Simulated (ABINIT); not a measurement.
# A GW chain in ABINIT: PbI2 (P-3m1), part 2 of 3

How does a plane-wave GW calculation on PbI2 (P-3m1) run from the first input to the gap?

ABINIT 10.8.3; PBE and many-body steps on it, plane waves. Known limits of the many-body steps: not at the basis limit; no spin-orbit coupling; coarse k mesh.

So far. Step 2 (Ground state): The gap is direct, at (0.000, 0.000, 0.500).

**3. Bands along the symmetry lines**

Level of this step: DFT, PBE, plane waves, norm-conserving pseudopotentials (ABINIT).

Levels along a band path, at the cheap level, show where the edges lie and whether the meshes to come will hold them.

The input, run.abi:

```
acell 3*1.0 Angstrom
rprim 
  4.554999999978 0.000000000005 0.000000000000
  -2.277499999993 3.944745714217 0.000000000000
  0.000000000000 0.000000000000 6.977000000000
ntypat 2
znucl 82 53
natom 3
typat 1 2 2
xred 
  0.000000000000 0.000000000000 0.000000000000
  0.333333333333 0.666666666667 0.265000000000
  0.666666666667 0.333333333333 0.735000000000
pp_dirpath "pseudos"
pseudos "Pb.upf, I.upf"
ecut 34
iscf -2
irdden 1
kptopt 0
nkpt 39
kpt 
  0.00000000 0.00000000 0.00000000
  0.12500000 0.00000000 0.00000000
  0.25000000 0.00000000 0.00000000
  0.37500000 0.00000000 0.00000000
  0.50000000 0.00000000 0.00000000
  0.45833333 0.08333333 0.00000000
  0.41666666 0.16666666 0.00000000
  0.37500000 0.25000000 0.00000000
  0.33333333 0.33333333 0.00000000
  0.25000000 0.25000000 0.00000000
  0.16666666 0.16666666 0.00000000
  0.08333333 0.08333333 0.00000000
  0.00000000 0.00000000 0.00000000
  0.00000000 0.00000000 0.12500000
  0.00000000 0.00000000 0.25000000
  0.00000000 0.00000000 0.37500000
  0.00000000 0.00000000 0.50000000
  0.12500000 0.00000000 0.50000000
  0.25000000 0.00000000 0.50000000
  0.37500000 0.00000000 0.50000000
  0.50000000 0.00000000 0.50000000
  0.45833333 0.08333333 0.50000000
  0.41666666 0.16666666 0.50000000
  0.37500000 0.25000000 0.50000000
  0.33333333 0.33333333 0.50000000
  0.25000000 0.25000000 0.50000000
  0.16666666 0.16666666 0.50000000
  0.08333333 0.08333333 0.50000000
  0.00000000 0.00000000 0.50000000
  0.50000000 0.00000000 0.50000000
  0.50000000 0.00000000 0.37500000
  0.50000000 0.00000000 0.25000000
  0.50000000 0.00000000 0.12500000
  0.50000000 -0.00000000 0.00000000
  0.33333333 0.33333333 0.50000000
  0.33333333 0.33333333 0.37500000
  0.33333333 0.33333333 0.25000000
  0.33333333 0.33333333 0.12500000
  0.33333333 0.33333333 0.00000000
istwfk *1
nband 43
nbdbuf 2
tolwfr 1e-08
nstep 40
prtwf 0
prtvol 0
indata_prefix "in"
outdata_prefix "out"
tmpdata_prefix "tmp"
```

Run with:

```console
> OMP_NUM_THREADS=1 mpirun -n 4 abinit run.abi > log
```

Numbers of over 12 decimals in the logs are rounded to 6 here.

Log:

```text
.Version 10.8.3 of ABINIT. v10.8.2 released Aug 2026.

 Symmetries : space group P-3 m 1 (#164); Bravais hP (primitive hexag.)
[... echo of the input left out ...]
== DATASET  1 ==================================================================
-   mpi_nproc: 4, omp_nthreads: 1 (-1 if OMP is not activated)

--- !DatasetInfo
iteration_state: {dtset: 1, }
dimensions: {natom: 3, nkpt: 39, mband: 43, nsppol: 1, nspinor: 1, nspden: 1, mpw: 8051, }
cutoff_energies: {ecut:  34.0, pawecutdg:  -1.0, }
electrons: {nelect:   7.20000000E+01, charge:   0.00000000E+00, occopt:   1.00000000E+00, tsmear:   1.00000000E-02, }

 Real(R)+Recip(G) space primitive vectors, cartesian coordinates (Bohr,Bohr^-1):
 R(1)=  8.6077025  0.0000000  0.0000000  G(1)=  0.1161750  0.0670737  0.0000000
 R(2)= -4.3038513  7.4544890  0.0000000  G(2)=  0.0000000  0.1341474  0.0000000
 R(3)=  0.0000000  0.0000000 13.1846192  G(3)=  0.0000000  0.0000000  0.0758460
 Unit cell volume ucvol=  8.4600459E+02 bohr^3
 Angles (23,13,12)=  9.00000000E+01  9.00000000E+01  1.20000000E+02 degrees

 getcut: wavevector=  0.0000  0.0000  0.0000  ngfft=  48  48  72
         ecut(hartree)=     34.000   => boxcut(ratio)=   2.08046

--- Pseudopotential description ------------------------------------------------
- Pb Generated using ONCVPSP code by D. R. Hamann
- 82.00000  22.00000  220131                  znucl, zion, pspdat
12 -101130 3 -1 1692                          pspcod,pspxc,lmax,lloc,mmax
     nproj     2     2     2     1
  pspatm : epsatm=   27.21822286
         --- l  ekb(1:nproj) -->
             0   15.655587    1.914583
             1    7.187683    1.168328
             2    3.424574    0.432546
             3    9.337611
 pspatm: atomic psp has been read  and splines computed

- I Generated using ONCVPSP code by D. R. Hamann
- 53.00000  25.00000  220131                  znucl, zion, pspdat
12 -101130 3 -1 1188                          pspcod,pspxc,lmax,lloc,mmax
     nproj     2     2     2     2
  pspatm : epsatm=   25.72445091
         --- l  ekb(1:nproj) -->
[...]
pspatm: atomic psp has been read  and splines computed

--------------------------------------------------------------------------------

================================================================================
 prteigrs : about to open file out_EIG
 Non-SCF case, kpt    1 (  0.00000  0.00000  0.00000), residuals and eigenvalues=
  8.42E-09  7.66E-09  6.80E-09  2.51E-09  5.58E-09  3.16E-09  7.14E-09  3.06E-09
  5.77E-09  5.05E-09  3.40E-09  6.49E-09  7.05E-09  3.28E-09  4.11E-09  2.04E-09
  3.14E-09  1.74E-09  3.01E-09  6.95E-09  1.51E-09  8.29E-09  6.05E-09  8.35E-09
[...]
-6.2912E+00 -6.2912E+00 -4.9634E+00 -4.3330E+00 -4.3329E+00 -4.3326E+00
 -4.3326E+00 -4.3326E+00 -4.3326E+00 -2.8208E+00 -2.8205E+00 -2.8205E+00
 -1.4621E+00 -1.4620E+00 -1.4620E+00 -1.4608E+00 -1.4608E+00 -1.4605E+00
[...]
4.4206E-01
 Non-SCF case, kpt    3 (  0.25000  0.00000  0.00000), residuals and eigenvalues=
[...]
4.5211E-01
[...]
Non-SCF case, kpt   38 (  0.33333  0.33333  0.12500), residuals and eigenvalues=
[...]
4.8591E-01
 Non-SCF case, kpt   39 (  0.33333  0.33333  0.00000), residuals and eigenvalues=
[...]
5.3366E-02  5.3366E-02  6.0823E-02  8.6484E-02  8.6484E-02  1.2056E-01
  3.0447E-01  3.0447E-01  3.1484E-01  3.8341E-01  4.1125E-01  4.1125E-01
  4.8422E-01

--- !ResultsGS
iteration_state: {dtset: 1, }
comment   : Summary of ground state results
lattice_vectors:
- [  8.6077025,   0.0000000,   0.0000000, ]
- [ -4.3038513,   7.4544890,   0.0000000, ]
- [  0.0000000,   0.0000000,  13.1846192, ]
lattice_lengths: [   8.60770,    8.60770,   13.18462, ]
lattice_angles: [ 90.000,  90.000, 120.000, ] # degrees, (23, 13, 12)
lattice_volume:   8.4600459E+02
convergence: {deltae:  0.000E+00, res2:  0.000E+00, residm:  9.955E-09, diffor:  0.000E+00, }
etotal    :  -8.34903202E+02
entropy   :   0.00000000E+00
fermie    :   1.45742009E-01
cartesian_stress_tensor: null
pressure_GPa: null
xred      :
- [  0.0000E+00,   0.0000E+00,   0.0000E+00, Pb]
- [  3.3333E-01,   6.6667E-01,   2.6500E-01,  I]
- [  6.6667E-01,   3.3333E-01,   7.3500E-01,  I]
cartesian_forces: null
force_length_stats: {min: null, max: null, mean: null, }

 Integrated electronic density in atomic spheres:
 ------------------------------------------------
 Atom  Sphere_radius  Integrated_density
[...]
================================================================================

 ----iterations are completed or convergence reached----

 Mean square residual over all n,k,spin=   49.701E-10; max=  99.547E-10
 reduced coordinates (array xred) for    3 atoms
[...]
cartesian coordinates (angstrom) at end:
    1      0.000000     0.000000     0.000000
    2     -2.67e-12     2.629830     1.848905
    3      2.277500     1.314915     5.128095
 length scales=  1.889726125908  1.889726125908  1.889726125908 bohr
              =  1.000000000000  1.000000000000  1.000000000000 angstroms
 prteigrs : about to open file out_EIG
 Eigenvalues (hartree) for nkpt=  39  k points:
 kpt#   1, nband= 43, wtk=  1.00000, kpt=  0.0000  0.0000  0.0000 (reduced coord)
[...]
kpt#   2, nband= 43, wtk=  1.00000, kpt=  0.1250  0.0000  0.0000 (reduced coord)
[...]
kpt#   3, nband= 43, wtk=  1.00000, kpt=  0.2500  0.0000  0.0000 (reduced coord)
[...]
kpt#  38, nband= 43, wtk=  1.00000, kpt=  0.3333  0.3333  0.1250 (reduced coord)
[...]
0.41404    0.41404    0.48591
 kpt#  39, nband= 43, wtk=  1.00000, kpt=  0.3333  0.3333  0.0000 (reduced coord)
[...]
-0.44584   -0.44578   -0.44578   -0.27386   -0.27386   -0.12944    0.05337    0.05337
   0.06082    0.08648    0.08648    0.12056    0.30447    0.30447    0.31484    0.38341
   0.41125    0.41125    0.48422

== END DATASET(S) ==============================================================
================================================================================

 -outvars: echo values of variables after computation  --------
            nband          43
             nkpt          39
          spgroup         164
 [... the other variables as echoed above ...]

 Calculation completed.
```

Elapsed: 73 s, on 4 MPI ranks of Arm Neoverse V1, shared host; peak memory 0.51 GiB; 4.9 min of CPU time.

Numbers from this step:

| Property | Result |
| --- | --- |
| gap | 2.234 eV |
| k of the valence top | 0, 0, 0.5 |
| k of the conduction bottom | 0, 0, 0.5 |
| least direct gap | 2.234 eV |

The gap is 2.234 eV, as in the run before at this level.

Electronic bands along the path, in eV, zero at the top of the highest filled band:

| point | band 33 | band 34 | band 35 | band 36 | band 37 | band 38 | band 39 | band 40 |
| --- | --- | --- | --- | --- | --- | --- | --- | --- |
| Γ | -1.02 | -0.93 | -0.93 | -0.71 | 2.48 | 3.38 | 3.38 | 6.42 |
| halfway | -1.71 | -0.76 | -0.72 | -0.23 | 2.85 | 3.65 | 3.76 | 5.90 |
| M | -2.08 | -1.56 | -0.77 | -0.38 | 2.89 | 3.72 | 4.76 | 5.13 |
| halfway | -2.29 | -1.50 | -1.29 | -0.50 | 3.61 | 3.98 | 4.70 | 5.60 |
| K | -2.31 | -1.61 | -1.61 | -0.69 | 4.32 | 4.32 | 4.60 | 6.47 |
| halfway | -1.37 | -1.30 | -0.73 | -0.27 | 3.35 | 3.54 | 3.87 | 6.19 |
| Γ | -1.02 | -0.93 | -0.93 | -0.71 | 2.48 | 3.38 | 3.38 | 6.42 |
| halfway | -1.11 | -0.82 | -0.82 | -0.27 | 2.36 | 3.29 | 3.29 | 6.56 |
| A | -1.15 | -0.75 | -0.75 | 0.00 | 2.23 | 3.20 | 3.20 | 6.47 |
| halfway | -1.54 | -1.34 | -0.97 | -0.44 | 3.17 | 3.79 | 4.03 | 6.12 |
| L | -1.73 | -1.34 | -1.14 | -0.66 | 3.25 | 3.77 | 4.17 | 5.86 |
| halfway | -2.19 | -0.92 | -0.84 | -0.38 | 3.39 | 3.71 | 3.99 | 6.40 |
| H | -2.66 | -0.77 | -0.77 | -0.08 | 3.39 | 3.39 | 4.19 | 7.10 |
| halfway | -1.76 | -1.18 | -1.07 | -0.21 | 3.20 | 3.90 | 4.07 | 6.21 |
| A | -1.15 | -0.75 | -0.75 | 0.00 | 2.23 | 3.20 | 3.20 | 6.47 |
| jump to L | -1.73 | -1.34 | -1.14 | -0.66 | 3.25 | 3.77 | 4.17 | 5.86 |
| halfway | -1.99 | -1.12 | -0.94 | -0.73 | 3.12 | 3.94 | 4.19 | 5.47 |
| M | -2.08 | -1.56 | -0.77 | -0.38 | 2.89 | 3.72 | 4.76 | 5.13 |
| jump to H | -2.66 | -0.77 | -0.77 | -0.08 | 3.39 | 3.39 | 4.19 | 7.10 |
| halfway | -2.50 | -1.15 | -1.15 | -0.37 | 3.84 | 3.84 | 4.40 | 6.70 |
| K | -2.31 | -1.61 | -1.61 | -0.69 | 4.32 | 4.32 | 4.60 | 6.47 |

**4. Empty states on the mesh, 3×3×2 mesh, 352 bands**

The sums over transitions need many empty states on a uniform mesh; this step solves for them.

The input, run.abi:

```
acell 3*1.0 Angstrom
rprim 
  4.554999999978 0.000000000005 0.000000000000
  -2.277499999993 3.944745714217 0.000000000000
  0.000000000000 0.000000000000 6.977000000000
ntypat 2
znucl 82 53
natom 3
typat 1 2 2
xred 
  0.000000000000 0.000000000000 0.000000000000
  0.333333333333 0.666666666667 0.265000000000
  0.666666666667 0.333333333333 0.735000000000
pp_dirpath "pseudos"
pseudos "Pb.upf, I.upf"
ecut 34
ngkpt 3 3 2
nshiftk 1
shiftk 0 0 0
kptopt 1
chksymbreak 0
iscf -2
irdden 1
istwfk *1
nband 352
nbdbuf 32
tolwfr 1e-09
nstep 60
prtvol 0
indata_prefix "in"
outdata_prefix "out"
tmpdata_prefix "tmp"
```

Log:

```text
.Version 10.8.3 of ABINIT. v10.8.2 released Aug 2026.

 Symmetries : space group P-3 m 1 (#164); Bravais hP (primitive hexag.)
[... echo of the input left out ...]
== DATASET  1 ==================================================================
-   mpi_nproc: 4, omp_nthreads: 1 (-1 if OMP is not activated)

--- !DatasetInfo
iteration_state: {dtset: 1, }
dimensions: {natom: 3, nkpt: 6, mband: 352, nsppol: 1, nspinor: 1, nspden: 1, mpw: 8051, }
cutoff_energies: {ecut:  34.0, pawecutdg:  -1.0, }
electrons: {nelect:   7.20000000E+01, charge:   0.00000000E+00, occopt:   1.00000000E+00, tsmear:   1.00000000E-02, }

 Real(R)+Recip(G) space primitive vectors, cartesian coordinates (Bohr,Bohr^-1):
 R(1)=  8.6077025  0.0000000  0.0000000  G(1)=  0.1161750  0.0670737  0.0000000
 R(2)= -4.3038513  7.4544890  0.0000000  G(2)=  0.0000000  0.1341474  0.0000000
 R(3)=  0.0000000  0.0000000 13.1846192  G(3)=  0.0000000  0.0000000  0.0758460
 Unit cell volume ucvol=  8.4600459E+02 bohr^3
 Angles (23,13,12)=  9.00000000E+01  9.00000000E+01  1.20000000E+02 degrees

 getcut: wavevector=  0.0000  0.0000  0.0000  ngfft=  48  48  72
         ecut(hartree)=     34.000   => boxcut(ratio)=   2.08046

--- Pseudopotential description ------------------------------------------------
- Pb Generated using ONCVPSP code by D. R. Hamann
- 82.00000  22.00000  220131                  znucl, zion, pspdat
12 -101130 3 -1 1692                          pspcod,pspxc,lmax,lloc,mmax
     nproj     2     2     2     1
  pspatm : epsatm=   27.21822286
         --- l  ekb(1:nproj) -->
             0   15.655587    1.914583
             1    7.187683    1.168328
             2    3.424574    0.432546
             3    9.337611
 pspatm: atomic psp has been read  and splines computed

- I Generated using ONCVPSP code by D. R. Hamann
- 53.00000  25.00000  220131                  znucl, zion, pspdat
12 -101130 3 -1 1188                          pspcod,pspxc,lmax,lloc,mmax
     nproj     2     2     2     2
  pspatm : epsatm=   25.72445091
         --- l  ekb(1:nproj) -->
[...]
pspatm: atomic psp has been read  and splines computed

--------------------------------------------------------------------------------

================================================================================
 prteigrs : about to open file out_EIG
 Non-SCF case, kpt    1 (  0.00000  0.00000  0.00000), residuals and eigenvalues=
  1.46E-10  1.50E-10  2.25E-10  8.46E-10  8.41E-10  6.89E-10  8.42E-10  6.32E-10
  9.26E-10  7.55E-10  2.98E-10  4.20E-10  5.08E-10  6.83E-11  4.96E-10  5.99E-10
  5.71E-10  7.65E-10  7.09E-10  5.45E-10  1.51E-10  4.38E-10  1.72E-10  1.61E-10
[...]
-6.2912E+00 -6.2912E+00 -4.9634E+00 -4.3330E+00 -4.3329E+00 -4.3326E+00
 -4.3326E+00 -4.3326E+00 -4.3326E+00 -2.8208E+00 -2.8205E+00 -2.8205E+00
 -1.4621E+00 -1.4620E+00 -1.4620E+00 -1.4608E+00 -1.4608E+00 -1.4605E+00
[...]
3.6477E+00  3.6477E+00  3.6649E+00  3.6780E+00  3.6780E+00  3.7333E+00
  3.7333E+00  3.7442E+00  3.7617E+00  3.7618E+00  3.7660E+00  3.7660E+00
  3.7675E+00  3.7935E+00  3.8208E+00  3.8269E+00
 prteigrs : prtvol=0 or 1, do not print more k-points.

--- !ResultsGS
iteration_state: {dtset: 1, }
comment   : Summary of ground state results
lattice_vectors:
- [  8.6077025,   0.0000000,   0.0000000, ]
- [ -4.3038513,   7.4544890,   0.0000000, ]
- [  0.0000000,   0.0000000,  13.1846192, ]
lattice_lengths: [   8.60770,    8.60770,   13.18462, ]
lattice_angles: [ 90.000,  90.000, 120.000, ] # degrees, (23, 13, 12)
lattice_volume:   8.4600459E+02
convergence: {deltae:  0.000E+00, res2:  0.000E+00, residm:  9.987E-10, diffor:  0.000E+00, }
etotal    :  -8.34903202E+02
entropy   :   0.00000000E+00
fermie    :   1.45742009E-01
cartesian_stress_tensor: null
pressure_GPa: null
xred      :
- [  0.0000E+00,   0.0000E+00,   0.0000E+00, Pb]
- [  3.3333E-01,   6.6667E-01,   2.6500E-01,  I]
- [  6.6667E-01,   3.3333E-01,   7.3500E-01,  I]
cartesian_forces: null
force_length_stats: {min: null, max: null, mean: null, }

 Integrated electronic density in atomic spheres:
 ------------------------------------------------
 Atom  Sphere_radius  Integrated_density
[...]
================================================================================

 ----iterations are completed or convergence reached----

 Mean square residual over all n,k,spin=   44.326E-11; max=  99.865E-11
 reduced coordinates (array xred) for    3 atoms
[...]
0.333333333333      0.666666666667      0.265000000000
       0.666666666667      0.333333333333      0.735000000000

 cartesian coordinates (angstrom) at end:
    1      0.000000     0.000000     0.000000
    2     -2.67e-12     2.629830     1.848905
    3      2.277500     1.314915     5.128095
 length scales=  1.889726125908  1.889726125908  1.889726125908 bohr
              =  1.000000000000  1.000000000000  1.000000000000 angstroms
 prteigrs : about to open file out_EIG
 Eigenvalues (hartree) for nkpt=   6  k points:
 kpt#   1, nband=352, wtk=  0.05556, kpt=  0.0000  0.0000  0.0000 (reduced coord)
[...]
3.64768    3.64768    3.66493    3.67799    3.67799    3.73331    3.73331    3.74423
   3.76175    3.76175    3.76599    3.76601    3.76748    3.79349    3.82084    3.82693
 prteigrs : prtvol=0 or 1, do not print more k-points.

== END DATASET(S) ==============================================================
================================================================================

 -outvars: echo values of variables after computation  --------
            nband         352
             nkpt           6
          spgroup         164
 [... the other variables as echoed above ...]

 Calculation completed.
```

Elapsed: 6.2 min, on 4 MPI ranks; peak memory 0.6 GiB.

Numbers from this step:

| Property | Result |
| --- | --- |
| gap | 2.234 eV |
| k of the valence top | 0, 0, 0.5 |
| k of the conduction bottom | 0, 0, 0.5 |
| least direct gap | 2.234 eV |
| k points computed | 6 |
| lowest point of the top converged band, above the valence top | 90.5715 eV |

On this mesh the gap is 2.234 eV.

**5. Screening, 3×3×2 mesh, 320 bands, screening to 163.3 eV**

The RPA dielectric matrix is built and inverted for each q.

This step: RPA screening on PBE, plane waves, norm-conserving pseudopotentials.

Changes to run.abi since step 4:

```diff
@@ -21,10 +21,11 @@
 chksymbreak 0
-iscf -2
-irdden 1
 istwfk *1
-nband 352
-nbdbuf 32
-tolwfr 1e-09
-nstep 60
-prtvol 0
+occopt 1
+irdwfk 1
+optdriver 3
+nband 320
+ecuteps 6
+inclvkb 2
+awtr 1
+symchi 1
 indata_prefix "in"
```

Log:

```text
.Version 10.8.3 of ABINIT. v10.8.2 released Aug 2026.

 Symmetries : space group P-3 m 1 (#164); Bravais hP (primitive hexag.)
[... echo of the input left out ...]
== DATASET  1 ==================================================================
-   mpi_nproc: 4, omp_nthreads: 1 (-1 if OMP is not activated)

--- !DatasetInfo
iteration_state: {dtset: 1, }
dimensions: {natom: 3, nkpt: 6, mband: 320, nsppol: 1, nspinor: 1, nspden: 1, mpw: 8051, }
cutoff_energies: {ecut:  34.0, pawecutdg:  -1.0, }
electrons: {nelect:   7.20000000E+01, charge:   0.00000000E+00, occopt:   1.00000000E+00, tsmear:   1.00000000E-02, }

 SCREENING: Calculation of the susceptibility and dielectric matrices

 Based on a program developped by R.W. Godby, V. Olevano, G. Onida, and L. Reining.
 Incorporated in ABINIT by V. Olevano, G.-M. Rignanese, and M. Torrent.
.Using double precision arithmetic ; gwpc =  8

[... cell and pseudopotentials left out ...]
--------------------------------------------------------------------------------

 ==== K-mesh for the wavefunctions ====
 Number of points in the irreducible wedge :     6
[... list of points left out ...]
 Together with 12 symmetry operations and time-reversal symmetry
 yields    18 points in the full Brillouin Zone.

 ==== Q-mesh for the screening function ====
 Number of points in the irreducible wedge :     6
[... list of points left out ...]
 Together with 12 symmetry operations and time-reversal symmetry
 yields    18 points in the full Brillouin Zone.

 setmesh: FFT mesh size selected  =    27x   27x   50
          total number of points  =        36450

 vcoul_init : cutoff-mode = AUXILIARY_FUNCTION
 q-points for optical limit:   1
     1)      0.000010    0.000020    0.000030

- screening: taking advantage of time-reversal symmetry
- Maximum band index for partially occupied states nbvw = 36
- Remaining bands to be divided among processors   nbcw = 284
- Number of bands treated by each node ~71

 Number of electrons calculated from density =   72.0000; Expected =   72.0000
 average of density, n =  0.085106
 r_s =    1.4103
 omega_plasma =   28.1407 [eV]

 calculating chi0 at frequencies [eV] :
  1    0.000000E+00    0.000000E+00
  2    0.000000E+00    2.814074E+01

--------------------------------------------------------------------------------
  q-point number  1        q = ( 0.000000, 0.000000, 0.000000) [r.l.u.]
--------------------------------------------------------------------------------
[... chi0 elements left out ...]
 For q-point:  0.000010 0.000020 0.000030
  dielectric constant =   6.0896
  dielectric constant without local fields =   7.5597

  Average fulfillment of the sum rule on Im[epsilon] for q-point    1 :     74.42  [%]
[... wings left out ...]
  q-point number  2        q = ( 0.333333, 0.000000, 0.000000) [r.l.u.]
--------------------------------------------------------------------------------
[... chi0 elements left out ...]
  Average fulfillment of the sum rule on Im[epsilon] for q-point    2 :     77.85  [%]

 [... 4 further q-points ...]
```

Wall time 5 min (4 MPI ranks); peak memory 2.2 GiB.

This step gave:

```yaml
eps_infinity_with_local_fields_on_this_mesh_along_the_program_s_q_direction: 6.090
the_same_without_local_fields: 7.560
plasma_frequency: 28.14 eV
plane_waves_in_the_screening_matrix: 591
```

Local fields lower ε∞ by 19 %. On a Γ-centred mesh this coarse the value itself is usually too large, while a short band sum pulls it down.

[end of part 2 of 3]

[Paths, hosts, dates, memory and timing lines, banners, echoed tables and standing remarks are left out of the program output.]

[Logs are printed without paths, hosts, clocks, repeated set-up lines and the standing remarks that a program may print on its own settings, such as how far it seeks lower states.]

[Runs of the session that timed out or met a known fault of the program may be left out.]

[Hosts, paths, dates, database ids (printed as entryN), source tags and the programs' standing remarks are cut or masked in the printed files.]

[G0W0 gaps are taken among the corrected bands and points alone; a level outside them can change the order at an edge.]

[Where the unnamed code stands beside ABINIT at settings called matched, ABINIT's density can come from a denser mesh and the files from another edition; pairs whose starting gaps differed by over 0.03 eV were left out, so agreement reads better than it is.]
